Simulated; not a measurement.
# Where Zn_Al puts its levels in the gap of Al2O3 (R-3c), part 2 of 2

Charge states of Zn_Al in Al2O3 (R-3c), set against the band edges. Model: a cell of 80 host atoms with 1 Al taken out and 1 Zn put in.

Place-levels on PBEsol runs: charge-transition levels and formation energies with image-charge correction and potential alignment at the atomic sites; PAW set soft_1.

So far: Set-up; The runs of each charge state; Levels against the band edges, PBEsol.

## 3. Levels against the band edges, PBEsol (continued)

Levels between the charges placed, in eV above the valence top:

|  | gap (eV) | (+1/0) | (0/−1) |
| --- | --- | --- | --- |
| PBEsol | 6.04 | 0.07 | 0.74 |

Corrections by state:

| charge | moment (μB) | image terms and alignment (eV) | band filling (eV) | ε used | over the lowest of its charge, as the program ranks them, band filling apart (eV) |
| --- | --- | --- | --- | --- | --- |
| +1 | 2.0 | 0.241 | - | principal values (9.66, 9.66, 11.75) | 0.000 |
| 0 | 1.0 | 0.000 | - | - | 0.000 |
| −1 | 0.0 | 0.175 | - | principal values (9.66, 9.66, 11.75) | 0.000 |
| +1 | 0.0 | 0.223 | - | principal values (9.66, 9.66, 11.75) | 0.106 |

The charged structures listed were also run neutral, and place-levels reads from each pair, by the potential or the spins, how wide the charge is by which they differ; that can be the carrier of either run.

| charge | rms radius (Å) | spread where it is widest against the cell (Å) | wide from (Å) | reading |
| --- | --- | --- | --- | --- |
| +1 | 3.3 | 1.89 | 1.36 | wide |
| −1 | 3.1 | 1.79 | 1.36 | wide |

The neutral runs of these pairs need not share the spin of the lowest neutral state, and very wide values only mean spread over the cell.

From the program's caveats on the states, each cut to its opening words:

- charge +1 (2 μB): it parts from the run at its places by a charge that spreads by about 1.9 Å along one vector (1.4 Å or more is wide), by its potential at epsilon [3.29, 3.29, [...]
- charge −1: it parts from the run at its places by a charge that spreads by about 1.8 Å along one vector (1.4 Å or more is wide), by its potential at epsilon [3.29, 3.29, [...]
- charge +1: it parts from the run at its places by a charge that spreads by about 1.7 Å along one vector (1.4 Å or more is wide), by the spins about the atoms, where the [...]

The host's formation energy from the elements is -3.093 eV per atom; it sets how far the chemical potentials can move.

Limit set by the element alone; other compounds of these elements are not counted. Chemical potentials from the elements' reference states: Al 0.00 eV, O -5.15 eV, Zn 0.00 eV. Formation energy by charge state (Al-rich; gap 6.04 eV):

| charge | at valence top (eV) | at conduction bottom (eV) | correction included (eV) |
| --- | --- | --- | --- |
| +1 | 6.11 | 12.14 | 0.24 |
| 0 | 6.18 | 6.18 | 0.00 |
| −1 | 6.91 | 0.87 | 0.18 |

```csv
Fermi level (eV),lowest formation energy (eV)
0.00,6.11
0.55,6.18
1.10,5.82
1.65,5.27
2.19,4.72
2.74,4.17
3.30,3.62
3.84,3.07
4.39,2.52
4.94,1.97
5.49,1.42
6.04,0.87
```

Limit set by the element alone; other compounds of these elements are not counted. Chemical potentials from the elements' reference states: O 0.00 eV, Al -7.73 eV, Zn 0.00 eV. Formation energies (O-rich), with the Fermi level at the valence top and at the conduction bottom (gap 6.04 eV):

```
charge  at valence top (eV)  at conduction bottom (eV)  correction included (eV)
    +1                -1.63                       4.41                      0.24
     0                -1.56                      -1.56                      0.00
    −1                -0.82                      -6.86                      0.18
```

```json
{"Fermi level (eV)": "0.00", "lowest formation energy (eV)": "-1.63"}
{"Fermi level (eV)": "0.55", "lowest formation energy (eV)": "-1.56"}
{"Fermi level (eV)": "1.10", "lowest formation energy (eV)": "-1.92"}
{"Fermi level (eV)": "1.65", "lowest formation energy (eV)": "-2.47"}
{"Fermi level (eV)": "2.19", "lowest formation energy (eV)": "-3.01"}
{"Fermi level (eV)": "2.74", "lowest formation energy (eV)": "-3.56"}
{"Fermi level (eV)": "3.30", "lowest formation energy (eV)": "-4.12"}
{"Fermi level (eV)": "3.84", "lowest formation energy (eV)": "-4.66"}
{"Fermi level (eV)": "4.39", "lowest formation energy (eV)": "-5.21"}
{"Fermi level (eV)": "4.94", "lowest formation energy (eV)": "-5.76"}
{"Fermi level (eV)": "5.49", "lowest formation energy (eV)": "-6.31"}
{"Fermi level (eV)": "6.04", "lowest formation energy (eV)": "-6.86"}
```

## 4. Effect of the sampling

The relaxations' own energies give the levels at their sampling, for comparison.

File levels.relax_mesh.yaml:

```yaml
host:
  run: host.relax.run
states: [qm1.relax.run, q0_M1.relax.run, qp1.relax.run, qp1_M2.relax.run]
chemical_potentials:
  Al:
    energy: -524.554572
    dataset: <sha256 of the dataset>
  Zn:
    energy: -3280.905506
    dataset: "<sha256 of the dataset>"
```

The run is started by

```bash
> dft place-levels levels.relax_mesh.yaml -- --threads 4 --pin off --max-ram 7536MiB
```

The log of the run:

```text
(+1/0) 0.082 eV above the valence edge, 5.954 eV under the conduction edge
(0/-1) 0.754 eV above the valence edge, 5.282 eV under the conduction edge
formation energy of charge +1: +6.075 eV with the Fermi level at the valence edge
formation energy of charge 0: +6.157 eV with the Fermi level at the valence edge
formation energy of charge -1: +6.911 eV with the Fermi level at the valence edge
  edges by pbesol, gap 6.036 eV; the host is sampled to repeats of 9.55 Å
[... the lines on each state left out ...]
```

Wall time 0.11 s (4 threads of Arm Neoverse V2, shared host).

Levels between neighbouring charges, in eV above the valence top:

|  | gap (eV) | (+1/0) | (0/−1) |
| --- | --- | --- | --- |
| one point at (¼, ¼, ¼) | 6.04 | 0.08 | 0.75 |
| a 2×2×2 shifted mesh | 6.04 | 0.07 | 0.74 |

Going from one point at (¼, ¼, ¼) to a 2×2×2 shifted mesh moves the levels that carry no band-filling term by up to 0.02 eV and formation energies against the elements by up to 0.03 eV.

## 5. Summary of results

```json
{"gap of the host": "6.04 eV (PBEsol)", "level (plus 1/0)": "0.07 eV above the valence top", "level (0/minus 1)": "0.74 eV above the valence top", "lowest of the charges placed, just above the valence top (0.02 eV)": "+1", "lowest of the charges placed, just below the conduction bottom (0.02 eV)": "−1", "lowest formation energy at mid-gap of the charges run, Al-rich": "3.89 eV", "lowest formation energy at mid-gap of the charges run, O-rich": "-3.84 eV"}
```

**Reading.** Of the charges placed (−1, 0 and +1), the lowest changes at 0.07 eV (+1/0) and 0.74 eV (0/−1) above the valence top, in a gap of 6.04 eV. (+1/0) lies nearer to a band edge than the share of the finite-size correction in it (0.24 eV), and that correction holds for a localised charge alone. (+1/0) lies 0.07 eV from a band edge, less than the doubt on such levels. Charges above +1 and below −1 were not placed, so these runs say nothing of levels that involve them. States placed: +1 at 2 μB and 0 μB; 0 at 1 μB; −1 at 0 μB. Other spin states or structures, where not listed, weren't placed. Zn is taken at its element; compounds, which aren't counted here, bound the chemical potentials and would shift these formation energies. The lowest formation energy (O-rich) is negative across the gap, so the defect would form by itself: these chemical potentials lie beyond what competing compounds allow, or the host is unstable against it. Going from one point at (¼, ¼, ¼) to a 2×2×2 shifted mesh moves the levels that carry no band-filling term by up to 0.02 eV and formation energies against the elements by up to 0.03 eV. Keep in mind: PBEsol makes the gap too small and tends to spread out bound carriers; where a gas molecule sets a chemical potential or the host's formation energy, its binding is uncorrected.

Computed beside measured:

| quantity | measured | PBEsol |
| --- | --- | --- |
| band gap (least gap of the host; the measured gap is an optical one, which needn't be the least gap) (eV) | 8.7 | 6.04 (-2.66 eV) |

Measured values from pmc:5906618 (2018).

How well it matches: The band gap is off by -2.66 eV: a clear miss. Local and semilocal functionals usually give gaps below the measured ones. An optical gap can lie under the band gap by the exciton's binding. Zero-point and thermal motion shift the measured gap.

[Logs are printed without paths, hosts, clocks, repeated set-up lines and the standing remarks that a program may print on its own settings, such as how far it seeks lower states.]

[Hosts, paths, dates, database ids (printed as entryN), source tags and the programs' standing remarks are cut or masked in the printed files.]

[Where a table of states has a column of steps, it counts the stored structures, which are thinned; the runs took as many ionic steps or more.]

[A defect's name tells the site on which it was built; relaxed atoms can leave that site.]

[For some hosts the program warned that the k-mesh of the response run may be too coarse for force constants and the static dielectric constant; such warnings are not shown here.]
